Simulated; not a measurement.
**The ZnS/ZnSe superlattice along [001]: levels across the interface**

Wanted: how the levels line up in the ZnS/ZnSe superlattice along [001].

Method: DFT, LDA, plane-wave PAW, default files, scalar-relativistic.

Most raw output is cut from this account.

## Step 1: Set-up

The cell holds 16 atoms: 8 Zn, 4 S and 4 Se. Cell: a = 3.821 Å, b = 3.821 Å, c = 22.723 Å, α = 90.0°, β = 90.0°, γ = 90.0°. It derives from ZnS and ZnSe. How the cell was made: superlattice; lower half ZnS; upper half ZnSe; 8 atomic planes a side; in-plane lattice 5.404 Å as the cubic edge; in-plane lattice (Å): 5.404. The structure's axis is c.

## Step 2: Relaxing the atoms

Atoms near a foreign or missing neighbour move off the ideal sites, so they are relaxed first.

input.yaml

```yaml
crystal:
  lattice:
    - [3.8212050455, 0.0, 0.0]
    - [0.0, 3.8212050455, 0.0]
    - [0.0, 0.0, 22.72312]
  atoms:
    - { symbol: Zn, position: [0.0, 0.0, 0.0] }
    - { symbol: S, position: [0.5, 0.0, 0.0594548636] }
    - { symbol: Zn, position: [0.5, 0.5, 0.1189097272] }
    - { symbol: S, position: [0.0, 0.5, 0.1783645908] }
    - { symbol: Zn, position: [0.0, 0.0, 0.2378194544] }
    - { symbol: S, position: [0.5, 0.0, 0.297274318] }
    - { symbol: Zn, position: [0.5, 0.5, 0.3567291816] }
    - { symbol: S, position: [0.0, 0.5, 0.4161840451] }
    - { symbol: Zn, position: [0.0, 0.0, 0.4756389087] }
    - { symbol: Se, position: [0.5, 0.0, 0.5411840451] }
    - { symbol: Zn, position: [0.5, 0.5, 0.6067291816] }
    - { symbol: Se, position: [0.0, 0.5, 0.672274318] }
    - { symbol: Zn, position: [0.0, 0.0, 0.7378194544] }
    - { symbol: Se, position: [0.5, 0.0, 0.8033645908] }
    - { symbol: Zn, position: [0.5, 0.5, 0.8689097272] }
    - { symbol: Se, position: [0.0, 0.5, 0.9344548636] }
kpoints:
  mp_grid: { grid: [6, 6, 1] }
scf:
  occupations: { method: fermi_dirac, width: 0.02 }
  n_extra_bands: 16
hamiltonian:
  xc: lda
  pseudopotentials: { kind: paw }
output:
  forces: true
relax:
  f_tol: 0.03
  max_steps: 40
  cell: { fix: [a, b, angles] }
```

On the command line:

```sh
> dft run input.yaml --threads 3 --pin off --max-ram 8192MiB --backend cpu --events-out ev --progress --plain --runs-dir out
```

Run time: 59 s. Hardware: 3 threads of Intel Xeon at 2.80GHz (Skylake/Cascade Lake), shared host; peak memory 0.95 GiB.

Relaxation path:

```tsv
step	energy less that of the first step (eV)	largest force component (eV/Å)	pressure (GPa)	volume (Å³)
1	0.0000	0.0497	-2.56	331.79
2	-0.1592	0.0749	-0.49	322.52
3	-0.1755	0.0109	0.42	318.80
4	-0.1755	0.0011	0.38	318.98
5*	-0.1719	0.0011	0.38	318.98
```

Relaxation steps marked * repeat the geometry before them on a plane-wave basis chosen anew for their cell, so energy and pressure can jump there.

Forces are held to the 8 operations that the run works with; a distortion that breaks them can't arise in this run.

```tsv
cell as run	before	after	change
a (Å)	3.821	3.821	+0.0 %
b (Å)	3.821	3.821	+0.0 %
c (Å)	22.723	21.846	-3.9 %
volume (Å³/atom)	20.74	19.94	-3.9 %
```

The atoms that moved most (Å, as changes of fractional coordinates times the final cell):

```tsv
atom	dx	dy	dz	length
Zn1	0.000	0.000	0.031	0.031
Zn9	0.000	0.000	-0.031	0.031
S2	0.000	0.000	0.023	0.023
S8	0.000	0.000	-0.023	0.023
Se16	0.000	0.000	0.022	0.022
Se10	0.000	0.000	-0.022	0.022
Zn7	0.000	0.000	-0.017	0.017
Zn3	0.000	0.000	0.017	0.017
```

Numbers from this step:

| Property | Result |
| --- | --- |
| free energy | -50993.0123 eV |
| Fermi energy | 7.814 eV |
| gap by band count | 1.514 eV |
| symmetry operations | 8 |
| pressure | 0.3771 GPa |

The relaxation ends with a largest force component of 0.0011 eV/Å.

## Step 3: Layer-resolved bands, DOS and potential

The main run: states along the in-plane path, weighed by the side they lie on, with the projected DOS and the planar potential.

input.yaml

```yaml
crystal:
  lattice:
    - [3.8212050455, 0.0, 0.0]
    - [0.0, 3.8212050455, 0.0]
    - [0.0, 0.0, 21.8455237661]
  atoms:
    - { symbol: Zn, position: [0.0, 0.0, 0.0014173797] }
    - { symbol: S, position: [0.5, 0.0, 0.0604987426] }
    - { symbol: Zn, position: [0.5, 0.5, 0.1196796387] }
    - { symbol: S, position: [0.0, 0.5, 0.1787430455] }
    - { symbol: Zn, position: [0.0, 0.0, 0.2378194544] }
    - { symbol: S, position: [0.5, 0.0, 0.2968958633] }
    - { symbol: Zn, position: [0.5, 0.5, 0.35595927] }
    - { symbol: S, position: [0.0, 0.5, 0.4151401661] }
    - { symbol: Zn, position: [0.0, 0.0, 0.4742215291] }
    - { symbol: Se, position: [0.5, 0.0, 0.540195327] }
    - { symbol: Zn, position: [0.5, 0.5, 0.605987934] }
    - { symbol: Se, position: [0.0, 0.5, 0.6719079344] }
    - { symbol: Zn, position: [0.0, 0.0, 0.7378194544] }
    - { symbol: Se, position: [0.5, 0.0, 0.8037309744] }
    - { symbol: Zn, position: [0.5, 0.5, 0.8696509748] }
    - { symbol: Se, position: [0.0, 0.5, 0.9354435818] }
kpoints:
  mp_grid: { grid: [6, 6, 2] }
scf:
  occupations: { method: fermi_dirac, width: 0.02 }
  n_extra_bands: 17
hamiltonian:
  xc: lda
  pseudopotentials: { kind: paw }
output:
  forces: true
  stress: true
  write_potential: true
  volumetric_format: []
  dos:
    projected: true
    de: 0.05
    e_range: [-30, 12]
    nscf_kmesh: { grid: [10, 10, 2] }
    method: { smearing: { sigma: 0.1, scheme: gaussian } }
  eigenstates:
    kpoints:
      - [0.5, 0.5, 0.0]
      - [0.46428571, 0.46428571, 0.0]
      - [0.42857143, 0.42857143, 0.0]
      - [0.39285714, 0.39285714, 0.0]
      - [0.35714286, 0.35714286, 0.0]
      - [0.32142857, 0.32142857, 0.0]
      # [... 26 more points ...]
      - [0.5, 0.4, 0.0]
      - [0.5, 0.45, 0.0]
    e_range: [-8.0, 6.0]
    unfold:
      supercell_matrix: [[1, 0, 0], [0, 1, 0], [0, 0, 1]]
      layers: { axis: 3, edges: [0.11836, 0.29782, 0.61227, 0.79782] }
```

Wall time 2.2 min (3 threads); peak memory 1.5 GiB.

This step gave:

* free energy: -50993.0139 eV
* Fermi energy: 7.816 eV
* pressure: 0.3796 GPa
* gap on the k-mesh: 1.514 eV
* zero of energy: valence-band maximum
* share of occupied states in no projected shell: 0.0113 of the occupied states in the window

A(k,E), total over k along the path and E. Zero: valence-band maximum.

Values in eV⁻¹, 12 rows by 16 columns, each cell a mean:
```
 3.2  3.5  2.7  4.5  5.8  3.4  2.7  3.3  4.2  2.8  2.1  2.5  5.5  5.1  4.9  3.2
 4.8  5.0  6.6  5.8  5.4  5.6  4.6  4.8  3.1  2.7  2.9  2.8  4.1  5.4  3.9  4.7
 4.7  4.0  2.0  0.9  2.0  4.2  5.2  4.7  4.4  4.1  3.5  3.5  2.4  2.7  4.6  4.8
 0.9  0.6  0.3  0.3  0.4  1.1  1.6  1.5  0.8  0.6  0.8  0.9  0.4  0.3  0.5  0.9
 0.3  0.3  0.2  0.3  0.4  0.5  0.9  0.7  0.5  0.4  0.4  0.4  0.3  0.2  0.3  0.3
 0.3  0.3  0.4  0.6  1.7  3.4  4.1  3.8  2.8  2.0  1.7  1.2  0.6  0.4  0.3  0.3
 0.5  0.7  2.1  4.5  5.4  5.4  5.9  5.6  5.9  6.7  6.8  6.7  4.9  1.8  0.7  0.5
 4.9  6.6  6.5  5.1  5.6  6.1  5.4  5.8  5.0  4.0  4.5  4.9  6.9  7.7  6.7  4.9
 8.8  6.6  5.6  6.3  5.0  4.0  3.5  3.6  4.0  3.4  2.1  2.2  2.6  5.0  6.8  8.8
 2.8  3.9  4.6  3.6  3.1  2.4  2.3  2.4  3.0  3.0  2.8  2.6  2.7  3.1  3.2  2.7
 8.0  6.9  5.6  4.6  3.7  3.1  2.9  3.1  3.8  5.2  6.1  6.2  6.5  6.7  7.3  8.0
26.3 26.3 26.1 25.6 24.7 24.0 23.7 23.8 24.5 25.4 26.5 27.1 26.8 26.5 26.4 26.3
```
Columns: k along the path (Å⁻¹) from 0 to 2.81; rows upwards: E (eV) from -6.93 to 5.73.

A(k,E), ZnS middle over k along the path and E. Zero: valence-band maximum.

Ten even steps from '0' (0.04 eV⁻¹) to '9' (6.75 eV⁻¹), each cell a mean:
```
10000001110000000111100001211111001
00110111211000000010000000011012100
11111221122110001100000000001110111
11111100011111111100111001111111111
00100000000111111111111000000001100
00000000000001110000000000000000000
00000000000000000000000000000000000
00000000000000000000000000000000000
00000000000000000000000000000000000
00000000000000000000000000000000000
00000000000000000000000000000000000
00000000111111111111110000000000000
00000011111111211111222222211000000
00011211111111111111111112221110000
12221110111111111111100000012222221
33211111221111111111000000000122233
01111111111000000000100000000001110
00001100000000000000000000000000000
11111111110000000011111111111111111
22221111000000000001111111111122222
44443333332222222223333333333344444
88999999988888888888999999999999988
```
Columns: k along the path (Å⁻¹) from 0 to 2.81; rows upwards: E (eV) from -6.93 to 5.73.

A(k,E), ZnSe middle over k along the path and E. Zero: valence-band maximum.

Ten even steps from '0' (0.04 eV⁻¹) to '9' (5.91 eV⁻¹), each cell a mean:
```
00000000121100001121110000111111000
00100001112100000100000000011011100
11111221111221111000000000001100011
11111111110111111111100000111211111
11111000000011111000000000000011111
00000000000000000000000000000000000
00000000000000000000000000000000000
00000000000000000000000000000000000
00000000000000000000000000000000000
00000000000000100000000000000000000
00000000001122122111111110000000000
00000001111111111111122222200000000
00000111111112221211211101232100000
00122211111221111110000011112222100
43321111111100000111000000011222334
22111121110000000001000000000011222
00001111000000000000100000000000000
00011100000000000000000001111110000
22221111110000000011111111112222222
11111111000000000001111111111111111
55554444433333333334444455444555555
88899999999999999999999999999999888
```
Columns: k along the path (Å⁻¹) from 0 to 2.81; rows upwards: E (eV) from -6.93 to 5.73.

Peaks of A(k,E) at the labelled points: for each region the eleven nearest the zero at most, each over 6 % of that point's highest, less those above the energy where the solved bands run out; weight and spread sum the levels within three half widths or 0.3 eV, so near peaks share levels. Peaks of the spectral function, the first 40 of 86 rows:

```tsv
point	weight on	E (eV)	A (1/eV)	weight near the peak	rms spread of levels (eV)
M	total	-6.63	37.74	40	0.263
M	total	-5.31	9.502	8	0.184
M	total	-2.93	14.83	16	0.257
M	total	2.67	3.902	2	0
M	total	3.61	8.314	6	0.125
M	total	4.27	7.181	4	0.032
M	total	5.21	4.104	4	0.248
M	total	5.69	3.874	4	0.248
M	ZnS middle	-6.67	7.109	7.701	0.282
M	ZnS middle	-5.37	2.768	1.525	0.036
M	ZnS middle	-3.25	2.833	2.685	0.178
M	ZnS middle	-3.03	2.722	3.035	0.24
M	ZnS middle	2.67	0.58	0.29	0
M	ZnS middle	3.63	1.554	1.017	0.111
M	ZnS middle	4.29	1.488	0.837	0.025
M	ZnS middle	5.21	0.797	0.831	0.247
M	ZnS middle	5.69	0.854	0.831	0.247
M	ZnSe middle	-6.59	6.427	6.579	0.235
M	ZnSe middle	-4.95	2.405	1.379	0.019
M	ZnSe middle	-2.81	3.013	2.816	0.192
M	ZnSe middle	2.67	0.828	0.431	0
M	ZnSe middle	3.59	1.491	1.193	0.135
M	ZnSe middle	4.29	1.11	0.6	0.031
M	ZnSe middle	5.21	0.721	0.65	0.246
M	ZnSe middle	5.69	0.583	0.65	0.246
Γ	total	-4.49	4.044	2	0.013
Γ	total	-2.87	5.803	6	0.275
Γ	total	-2.41	5.554	6	0.316
Γ	total	-2.07	5.671	7	0.373
Γ	total	-1.49	9.792	8	0.257
Γ	total	-0.57	6.245	7	0.296
Γ	total	-0.05	5.104	5	0.231
Γ	total	1.51	2.107	1	0
Γ	total	2.93	6.931	6	0.224
Γ	total	3.91	6.881	7	0.271
Γ	total	5.05	3.856	2	0.018
Γ	ZnS middle	-5.25	0.497	0.13	0
Γ	ZnS middle	-4.49	0.815	0.41	0.011
Γ	ZnS middle	-2.85	1.965	1.629	0.213
Γ	ZnS middle	-2.07	0.877	1.144	0.384
```

The DOS has structure finer than the step of the table below, so its rows give means over 0.5 eV, whole bins alone (the curve runs from -15.6 to 5.45 eV). Peaks (eV: height): total -12.65: 26.0, -6.85: 109, -6.55: 123; Zn 3d -6.55: 120; S 3p -6.95: 7.14, -2.65: 6.32, -2.15: 6.60, -1.55: 6.14; Se 4p -6.85: 5.41, -2.05: 6.01, -1.45: 6.18, -1.05: 6.08; Se 4s -12.65: 12.0.

* holds the states left over by the projection beside any projected weight of its own. The DOS by E, zero at the valence-band maximum; means over each step; 7 of 8 lines; values in states/eV/cell:

```tsv
E (eV)	total	Zn 3d	S 3p	Se 4p	Se 4s	S 3s	Zn 4s
-14.5	0	0	0	0	0	0	0
-14.0	0.256	7.3e-4	4.8e-4	3.7e-4	0.0620	0.104	0.0879
-13.5	3.94	0.0462	0.0176	0.0187	1.40	1.40	1.05
-13.0	13.3	0.448	0.0503	0.0587	5.85	5.13	1.71
-12.5	14.5	0.751	0.0215	0.0235	6.39	6.69	0.571
-12.0	0.00412	2.4e-4	0	0	0.00171	0.00211	3.1e-5
-11.5	0	0	0	0	0	0	0
-11.0	0	0	0	0	0	0	0
-10.5	0	0	0	0	0	0	0
-10.0	0	0	0	0	0	0	0
-9.5	0	0	0	0	0	0	0
-9.0	0	0	0	0	0	0	0
-8.5	0	0	0	0	0	0	0
-8.0	0	0	0	0	0	0	0
-7.5	0.268	0.215	0.0415	0.00140	2.5e-5	1.3e-4	0.00971
-7.0	63.2	55.8	4.22	2.26	0.00555	0.0106	0.801
-6.5	89.4	85.6	0.984	1.58	0.137	0.168	0.731
-6.0	7.77	6.68	0.340	0.192	0.136	0.144	0.248
-5.5	6.46	0.940	2.55	1.27	0.0610	0.107	1.48
-5.0	11.2	1.82	2.62	3.52	0.181	0.239	2.72
-4.5	5.06	0.985	1.19	1.49	0.187	0.196	0.913
-4.0	3.59	0.636	1.06	0.970	0.167	0.163	0.511
-3.5	7.68	0.833	3.88	2.09	0.113	0.122	0.367
-3.0	10.4	0.914	4.60	3.89	0.112	0.110	0.382
-2.5	12.2	0.926	5.60	4.78	0.0710	0.0739	0.274
-2.0	13.2	0.999	5.68	5.64	0.0720	0.0619	0.233
-1.5	12.2	0.934	5.15	5.46	0.0366	0.0337	0.123
-1.0	8.57	0.654	2.72	4.77	0.0259	0.0153	0.0667
-0.5	4.09	0.316	0.869	2.74	0.00863	0.00643	0.0216
0.0	0.677	0.0529	0.0817	0.526	4.1e-4	2.8e-4	9.0e-4
0.5	1.3e-4	0	1.2e-5	1.1e-4	0	0	0
1.0	0	0	0	0	0	0	2.1e-5
1.5	0.0203	0	6.5e-5	2.5e-5	0.00355	0.00365	0.0129
2.0	0.157	8.8e-4	0.0106	0.0142	0.0205	0.0207	0.0857
2.5	0.769	0.00357	0.0521	0.0696	0.0498	0.0629	0.341
3.0	4.74	0.0191	0.310	0.372	0.174	0.213	1.62
3.5	9.40	0.0392	0.696	0.770	0.198	0.265	2.86
4.0	12.1	0.0467	1.07	1.08	0.213	0.253	3.85
4.5	8.97	0.0311	0.775	0.863	0.0977	0.116	2.58
5.0	6.18	0.0180	0.533	0.373	0.0254	0.0423	1.23
```

Sums over each group's atoms; a table of it gives point samples, which can step over narrow peaks. Table of DOS of the group by E, zero at the valence-band maximum; 7 of 14 lines; values in states/eV:

```tsv
E (eV)	other atoms: Zn 3d	other atoms: S 3p	other atoms: Se 4p	ZnSe middle: Zn 3d	ZnS middle: Zn 3d	ZnS middle: S 3p	ZnSe middle: Se 4p
-14	2.1e-4	1.3e-4	1.1e-4	1.7e-5	4.2e-5	4.6e-5	2.6e-5
-13	0.309	0.0384	0.0455	0.0492	0.0549	0.0131	0.0148
-12	0	0	0	0	0	0	0
-11	0	0	0	0	0	0	0
-10	0	0	0	0	0	0	0
-9	0	0	0	0	0	0	0
-8	0	0	0	0	0	0	0
-7	44.3	3.73	1.71	4.63	9.61	1.23	0.515
-6	3.64	0.173	0.109	0.737	0.511	0.0623	0.0312
-5	1.40	1.98	2.72	0.194	0.261	0.531	1.00
-4	0.477	0.753	0.699	0.0778	0.0832	0.223	0.265
-3	0.673	3.31	2.89	0.102	0.121	1.12	1.00
-2	0.749	4.23	4.24	0.0999	0.145	1.40	1.40
-1	0.498	2.01	3.75	0.0920	0.0746	0.701	1.17
0	0.0344	0.0510	0.350	0.0137	9.4e-4	0.00938	0.159
1	0	0	0	0	0	0	0
2	7.0e-4	0.00810	0.0105	1.4e-4	9.3e-5	0.00243	0.00383
3	0.0138	0.221	0.254	0.00220	0.00222	0.0653	0.0897
4	0.0363	0.846	0.819	0.00517	0.00648	0.270	0.269
5	0.0130	0.370	0.268	0.00162	0.00274	0.123	0.0727
```

This run's widths, added to any smearing of the DOS itself: Gaussian 0.1 eV, Lorentzian 0.05 eV. Intensity against binding energy, zero at the valence-band maximum; values in % of the maximum within 13 eV:

```tsv
binding energy (eV)	21.2 eV	150 eV	1486.7 eV	5414.7 eV
-1	0.234	0.0164	0.0337	0.0432
0	5.20	0.115	0.551	0.886
1	50.2	1.36	5.04	7.71
2	66.6	2.19	6.63	9.87
3	46.9	1.81	4.99	7.65
4	12.3	0.953	2.28	4.31
5	39.4	2.61	6.92	13.3
6	5.19	4.68	5.02	2.96
7	66.9	53.9	55.0	22.8
8	0.437	0.345	0.363	0.185
9	0.156	0.107	0.122	0.0915
10	0.0861	0.0542	0.0742	0.0965
11	0.0563	0.0376	0.0804	0.186
12	-	0.0681	0.330	1.09
13	-	1.98	13.8	50.3
14	-	0.0435	0.252	0.864
15	-	0.0134	0.0438	0.129
```

Maxima picked by a test of local sharpness, so broad peaks and shoulders can be missing; peaks within 0.45 eV of a curve's cut are left out. Valence peaks, by row:

```tsv
photon energy (eV)	binding energy (eV)	height (% of the maximum within 13 eV)	main shell	its share (%)
21.2	6.83	100	Zn 3d	47.6
21.2	5.13	46.32	Se 4p	67.14
21.2	4.13	13.5	Se 4p	64.31
21.2	3.18	45.57	Se 4p	61.57
21.2	2.68	58.22	Se 4p	56.32
21.2	2.18	70.91	Se 4p	62.68
21.2	1.53	66.57	Se 4p	64.41
21.2	1.08	56.19	Se 4p	76.31
150	12.63	4.399	S 3s	45.97
150	6.83	83.01	Zn 3d	98.85
150	6.53	100	Zn 3d	99.73
1487	12.63	28.09	Se 4s	49.71
1487	6.83	85.75	Zn 3d	94.32
1487	6.53	100	Zn 3d	98.29
1487	5.13	7.98	Se 4p	37.37
1487	2.18	7.068	Se 4p	60.3
1487	1.48	6.528	Se 4p	65.05
1487	1.08	5.635	Se 4p	72.95
5415	12.68	100	Se 4s	64.57
5415	6.83	36.48	Zn 3d	75.23
5415	6.53	37.38	Zn 3d	89.22
5415	5.13	15.28	Zn 4s	44.59
5415	4.13	4.901	Se 4p	31.09
5415	3.18	7.788	Se 4p	63.23
5415	2.88	8.676	Se 4p	65.64
5415	2.18	10.5	Se 4p	74.26
5415	1.48	9.559	Se 4p	81.31
5415	1.08	8.653	Se 4p	86.96
```

The planar mean, electrostatic potential oscillates, so the rows of the table below give means over windows of 0.5 Å about each position, cut where the curve ends. Its maxima inside the range that stand out by 2 % of the span (Å: eV): 0.58: -2.59, 2.04: -2.57, 3.20: -2.60, 4.66: -2.59, 5.68: -2.63, 7.28: -2.62, 8.30: -2.58, 9.76: -2.61, 11.80: -1.28, 14.71: -1.29, 17.62: -1.29, 20.39: -1.28. Its minima: 1.31: -3.41, 2.62: -3.58, 3.93: -3.41, 5.24: -3.57, 6.55: -3.40, 7.72: -3.56, 9.03: -3.41, 10.34: -3.54, 13.25: -3.48, 16.17: -3.46, 18.93: -3.45.

From the valence-band maximum. Table of planar mean, electrostatic potential by z; means over each step:

```tsv
z (Å)	planar mean, electrostatic potential (eV)
0.0	-3.43
0.5	-2.82
1.0	-3.12
1.5	-3.27
2.0	-2.74
2.5	-3.35
3.0	-2.93
3.5	-3.01
4.0	-3.32
4.5	-2.80
5.0	-3.25
5.5	-3.06
6.0	-2.90
6.5	-3.34
7.0	-2.87
7.5	-3.11
8.0	-3.19
8.5	-2.80
9.0	-3.33
9.5	-2.98
10.0	-2.96
10.5	-3.19
11.0	-2.00
11.5	-1.40
12.0	-1.35
12.5	-1.86
13.0	-2.97
13.5	-2.90
14.0	-1.82
14.5	-1.35
15.0	-1.42
15.5	-2.05
16.0	-3.19
16.5	-2.60
17.0	-1.65
17.5	-1.32
18.0	-1.53
18.5	-2.31
19.0	-3.28
19.5	-2.31
20.0	-1.53
20.5	-1.32
21.0	-1.65
21.5	-2.53
```

The intensity has structure finer than the step of the table below, so its rows give means over 1 eV, whole bins alone (the curve runs from -15.6 to 1.45 eV). Peaks (eV: height): Zn L-alpha -6.7: 100.0; S K-beta -2.3: 100.0; S K-beta, E along x -2.3: 101; S K-beta, E along y -2.3: 101; S K-beta, E along z -2.3: 98.2.

Shapes are the site's partial DOS without matrix elements, which overweights lines from ligand s bands. The intensity by emission energy less the core level's binding energy, zero at the valence-band maximum; means over each step; 7 of 11 lines; values in % of the unpolarised maximum:

```tsv
emission energy less the core level's binding energy (eV)	Zn L-alpha	S K-beta	S K-beta, E along x	S K-beta, E along y	S K-beta, E along z	S L2,3	Se K-beta valence
-15	0.311	0.365	0.367	0.367	0.362	0.336	1.98
-14	0.514	0.581	0.580	0.580	0.582	10.1	2.51
-13	1.16	0.994	0.986	0.986	1.01	75.3	3.17
-12	1.09	0.853	0.855	0.855	0.849	29.1	3.82
-11	1.10	0.959	0.970	0.970	0.936	0.517	4.84
-10	1.81	1.41	1.44	1.44	1.37	0.146	6.72
-9	3.92	2.59	2.65	2.65	2.47	0.0805	10.4
-8	16.4	9.54	9.89	9.89	8.82	0.0715	18.4
-7	77.5	33.7	34.7	34.7	31.5	0.873	31.3
-6	55.9	31.7	32.5	32.5	30.1	2.51	42.5
-5	11.6	42.0	42.3	42.3	41.2	3.30	54.2
-4	4.83	47.5	47.2	47.2	48.0	2.75	66.4
-3	3.42	85.5	86.0	86.0	84.6	1.85	86.3
-2	2.84	95.6	95.8	95.8	95.2	1.03	98.7
-1	1.94	56.5	53.9	53.9	61.7	0.346	84.2
0	0.887	15.4	14.2	14.2	17.6	0.0551	51.3
```

Recipe: projected DOS times atomic cross section and asymmetry factor (linear light, 0° from the polarisation), occupied states only, Fermi edge at 300 K, a Lorentzian width of 0.05 eV growing by 0 eV per eV of binding energy, and a resolution of 0.1 eV. Curves are cut 10 eV under the photon energy, above any shell that the free atom's threshold puts out of reach, or at the lower edge of the window: 11.2 eV at 21.2 eV, 15.6 eV at 150 eV, 15.6 eV at 1486.7 eV and 15.6 eV at 5414.7 eV. A star in tables and legends marks shells that hold the states left over by the projection (1.1 % of the filled ones), a stand-in for orbitals that the files don't project on. Matrix elements of the solid and inelastic losses aren't modelled, nor non-dipole terms, which matter above 3 keV.

How the area divides among the shells (%):

```tsv
shell	21.2 eV	150 eV	1486.7 eV	5414.7 eV
Zn 4s	0.1	0.4	2.6	9.2
Zn 3d	14.7	91.0	63.2	17.8
S 3s	0.0	1.8	7.8	17.4
S 3p	29.7	4.7	4.0	2.1
Se 4s	0.0	1.1	8.8	33.0
Se 4p	55.3	1.1	13.4	20.3
```

Regions along c: ZnS middle from 2.6 to 6.5 Å, ZnSe middle from 13.4 to 17.4 Å.

The largest force component on a free atom is 0.001 eV/Å, so the atoms are at rest for these settings too.

[end of part 1 of 2]

[Logs are printed without paths, hosts, clocks, repeated set-up lines and the standing remarks that a program may print on its own settings, such as how far it seeks lower states.]

[Hosts, paths, dates, database ids (printed as entryN), source tags and the programs' standing remarks are cut or masked in the printed files.]

[Maps of the electrostatic potential energy from the program leave out the sawtooth potential of an applied field or a dipole correction, so their vacuum need not be flat; work functions include it.]
